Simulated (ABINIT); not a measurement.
# Excitons of CsBr (Fm-3m): kernels and approximations, part 4 of 4

Aim: the absorption spectrum of CsBr (Fm-3m) with electron-hole interaction, and what each part of the kernel does.

ABINIT 10.8.3.22 (patched build); LDA and many-body steps on it, plane waves. Known limits of the many-body steps: not at the basis limit; no spin-orbit coupling; coarse k mesh; bindings not settled in the k mesh.

So far. Step 12 (Empty states on the mesh, 4×4×4 mesh, 22 bands): On this mesh the gap is 4.043 eV.

**14. Screening cutoff above the file's**

Level of this step: Bethe-Salpeter equation on LDA with a scissors shift, plane waves, norm-conserving pseudopotentials (ABINIT).

File run.abi:

```
acell 3*1.0 Angstrom
rprim 
  -0.000000000000 3.661035059300 3.661035059300
  3.661035059300 -0.000000000000 3.661035059300
  3.661035059300 3.661035059300 -0.000000000000
ntypat 2
znucl 55 35
natom 2
typat 1 2
xred 
  0.000000000000 0.000000000000 0.000000000000
  0.500000000000 0.500000000000 0.500000000000
pp_dirpath "pseudos"
pseudos "Cs.upf, Br.upf"
ecut 18
ngkpt 2 2 2
nshiftk 1
shiftk 0 0 0
kptopt 1
chksymbreak 0
istwfk *1
occopt 1
irdwfk 1
optdriver 99
bs_calctype 1
mbpt_sciss 2.194 eV
bs_loband 6
nband 10
bs_exchange_term 1
bs_coulomb_term 11
bs_coupling 0
bs_algorithm 1
bs_freq_mesh 0 9 0.05 eV
zcut 0.15 eV
ecuteps 10.8
ecutwfn 12
inclvkb 2
irdscr 1
indata_prefix "in"
outdata_prefix "out"
tmpdata_prefix "tmp"
```

Started as:

```console
$ abinit run.abi > log
```

Numbers of over 12 decimals in the logs are rounded to 6 here.

The program printed:

```text
.Version 10.8.3.22 of ABINIT. v10.8.2 released Aug 2026.

 Symmetries : space group Fm -3 m (#225); Bravais cF (face-center cubic)
[... echo of the input left out ...]
== DATASET  1 ==================================================================
-   mpi_nproc: 1, omp_nthreads: -1 (-1 if OMP is not activated)

--- !DatasetInfo
iteration_state: {dtset: 1, }
dimensions: {natom: 2, nkpt: 3, mband: 10, nsppol: 1, nspinor: 1, nspden: 1, mpw: 1363, }
cutoff_energies: {ecut:  12.0, pawecutdg:  -1.0, }
electrons: {nelect:   1.60000000E+01, charge:   0.00000000E+00, occopt:   1.00000000E+00, tsmear:   1.00000000E-02, }

 Exciton: Calculation of dielectric properties by solving the Bethe-Salpeter equation
 in frequency domain and reciprocal space on a transitions basis set.
 Based on a program developed by L. Reining, V. Olevano, F. Sottile,
 S. Albrecht, and G. Onida. Incorporated in ABINIT by M. Giantomassi.

.Using double precision arithmetic ; gwpc =  8

[... cell and pseudopotentials left out ...]
--------------------------------------------------------------------------------

 ==== K-mesh for the wavefunctions ====
 Number of points in the irreducible wedge :     3
[... list of points left out ...]
 Together with 48 symmetry operations and time-reversal symmetry
 yields     8 points in the full Brillouin Zone.

 ==== Q-mesh for the screening function ====
 Number of points in the irreducible wedge :     3
[... list of points left out ...]
 Together with 48 symmetry operations and time-reversal symmetry
 yields     8 points in the full Brillouin Zone.

 vcoul_init : cutoff-mode = AUXILIARY_FUNCTION
 q-points for optical limit:   1
     1)      0.000010    0.000020    0.000030
 setmesh: FFT mesh size selected  =    24x   24x   24
[...]
average of density, n =  0.024156
 r_s =    2.1460
 omega_plasma =   14.9924 [eV]

. Writing resonant excitonic Hamiltonian on file out_BSR; file size=   0.00 [Gb].
 Direct diagonalization of the resonant excitonic Hamiltonian, Matrix size= 48
. Using LAPACK sequential version.
 Excitonic eigenvalues in eV up to n=   32
   4.71944   4.72562   4.72568   5.67738   5.68144   5.68976   5.72919   5.75181
   5.75370   5.78044   5.79772   5.81823   7.10506   7.12309   7.12945   7.13752
   7.15841   7.16463   7.23813   7.23853   7.32740   7.37463   7.41137   7.41174
   7.59304   7.60356   7.60391   7.63487   7.63580   7.66750   7.67274   7.67279

 First excitonic eigenvalue=    4.72 [eV]
 Last  excitonic eigenvalue=    8.71 [eV]

 GW  direct gap       6.13  0.00 [eV]
 EXC direct gap       4.72  0.00 [eV]
 EXC binding energy   1.41  0.00 [eV]

 Excitonic eigenvalues up to the GW energy gap [eV]
  1 (  4.72  0.00)
  2 (  4.73  0.00)
  3 (  4.73  0.00)
[...]
11 (  5.80  0.00)
 12 (  5.82  0.00)

 Macroscopic dielectric function:
 omega [eV] <KS_RPA_nlf>  <GW_RPA_nlf>  <BSE>
   0.0000   1.8823   0.0000   1.6195   0.0000   1.8029   0.0000
   0.0500   1.8824   0.0005   1.6195   0.0002   1.8030   0.0004
   0.1000   1.8827   0.0011   1.6196   0.0003   1.8032   0.0008
[...]
0.4000   1.8881   0.0044   1.6213   0.0014   1.8071   0.0032
   0.4500   1.8897   0.0050   1.6218   0.0016   1.8082   0.0036

 Writing KS-RPA macroscopic dielectric function without local fields to file: out_RPA_NLF_MDF
 Writing GW-RPA macroscopic dielectric function without local fields to file: out_GW_NLF_MDF
 Writing EXC Macroscopic dielectric function to file: out_EXC_MDF

== END DATASET(S) ==============================================================
================================================================================

 -outvars: echo values of variables after computation  --------
           etotal      0.0000000000E+00
            nband          10
             nkpt           3
          spgroup         225
 [... the other variables as echoed above ...]

 Calculation completed.
```

The job ended after 2.2 s (1 MPI rank of Arm Neoverse V2, shared host; peak memory 0.07 GiB).

The run ended normally, though the input holds a fault or crude settings.

The fault put into this input: screening cutoff above the file's.

**15. The runs together**

Times are wall times on 1 MPI rank of Arm Neoverse V2, shared host, good to a factor of about two.

```
                                   run   mesh  transitions  broadening (eV)  direct gap (eV)  lowest state (eV)  binding (eV)  mesh cell's term (eV)  tallest peak (eV)  height     time
                              excitons  2×2×2          144             0.15            6.133              4.718         1.415                  1.647               7.10    6.28    3.9 s
            triplet (no exchange term)  2×2×2           96             0.15            6.133              4.645         1.488                  1.647                  -       -    2.9 s
                   beyond Tamm-Dancoff  2×2×2           96             0.15            6.133              4.720         1.413                  1.647               4.70    5.63    3.6 s
RPA with local fields (no direct term)  2×2×2          144             0.15            6.133                  -             -                      -              10.90    5.09    2.6 s
                       model screening  2×2×2          144             0.15            6.133                  -             -                  1.647               7.20    6.66    4.6 s
        denser, shifted k mesh (4×4×4)  4×4×4         1152             0.15            6.236                  -             -                  0.823               8.50    3.86  1.7 min
        denser, shifted k mesh (4×4×4)  4×4×4         1152             0.15            6.236                  -             -                  0.823               8.50    3.86  1.8 min
```

**16. Summary of results**

| Item | Value |
| --- | --- |
| excitons | lowest state 4.718 eV (not settled in the k mesh) |
| triplet (no exchange term) | lowest state 4.645 eV (not settled in the k mesh) |
| beyond Tamm-Dancoff | lowest state 4.720 eV (not settled in the k mesh) |
| RPA with local fields (no direct term) | tallest peak 10.9 eV |
| model screening | tallest peak 7.2 eV |
| denser, shifted k mesh (4×4×4) | tallest peak 8.5 eV |
| denser, shifted k mesh (4×4×4) | tallest peak 8.5 eV |

In words: On the 2×2×2 mesh the lowest exciton lies at 4.718 eV, 1.415 eV below the direct gap; one cell of the mesh carries a screened Coulomb term of 1.65 eV, so this binding is not shown settled. Triplet (no exchange term), against «excitons (2×2×2)»: the lowest state moves by −0.073 eV (keys changed: nband, bs_exchange_term and bs_freq_mesh). Triplets are dark. Beyond Tamm-Dancoff, against «excitons (2×2×2)»: the lowest state stays within 0.01 eV (keys changed: nband, bs_coupling and bs_freq_mesh). RPA with local fields (no direct term), against «excitons (2×2×2)»: the tallest peak goes from 7.10 eV to 10.90 eV (keys changed: bs_coulomb_term, bs_algorithm, bs_haydock_niter and bs_haydock_tol). Model screening, against «excitons (2×2×2)»: the tallest peak goes from 7.10 eV to 7.20 eV (keys changed: bs_coulomb_term, bs_algorithm, irdscr, mdf_epsinf, irdden, bs_haydock_niter and bs_haydock_tol). Denser, shifted k mesh (4×4×4), against «model screening (2×2×2)»: the tallest peak goes from 7.20 eV to 8.50 eV (keys changed: ngkpt, shiftk, kptopt and ecuteps). Denser, shifted k mesh (4×4×4), against «denser, shifted k mesh (4×4×4)»: the tallest peak stays. For «beyond Tamm-Dancoff» the program prints the energy to 0.01 eV alone, so further digits and smaller shifts mean nothing. A rigid shift treats all transitions alike. In the G0W0 table the openings from the upper filled bands to the empty bands at the same k run from +2.19 to +2.45 eV (median +2.45), where the shift is +2.19 eV, so peaks stand off by such differences. Lines within a few meV of each other can be one level split by numerical noise, or distinct levels. Screening is static and electronic alone, and only transitions inside the band window count. The 2×2×2 mesh is coarse for this cell, which bears on the long-range parts of exchange and screening. The many-body steps are scalar-relativistic: spin-orbit coupling is not in them.

[Paths, hosts, dates, memory and timing lines, banners, echoed tables and standing remarks are left out of the program output.]

[Logs are printed without paths, hosts, clocks, repeated set-up lines and the standing remarks that a program may print on its own settings, such as how far it seeks lower states.]

[Runs of the session that timed out or met a known fault of the program may be left out.]

[Hosts, paths, dates, database ids (printed as entryN), source tags and the programs' standing remarks are cut or masked in the printed files.]

[G0W0 gaps are taken among the corrected bands and points alone; a level outside them can change the order at an edge.]

[Where the unnamed code stands beside ABINIT at settings called matched, ABINIT's density can come from a denser mesh and the files from another edition; pairs whose starting gaps differed by over 0.03 eV were left out, so agreement reads better than it is.]
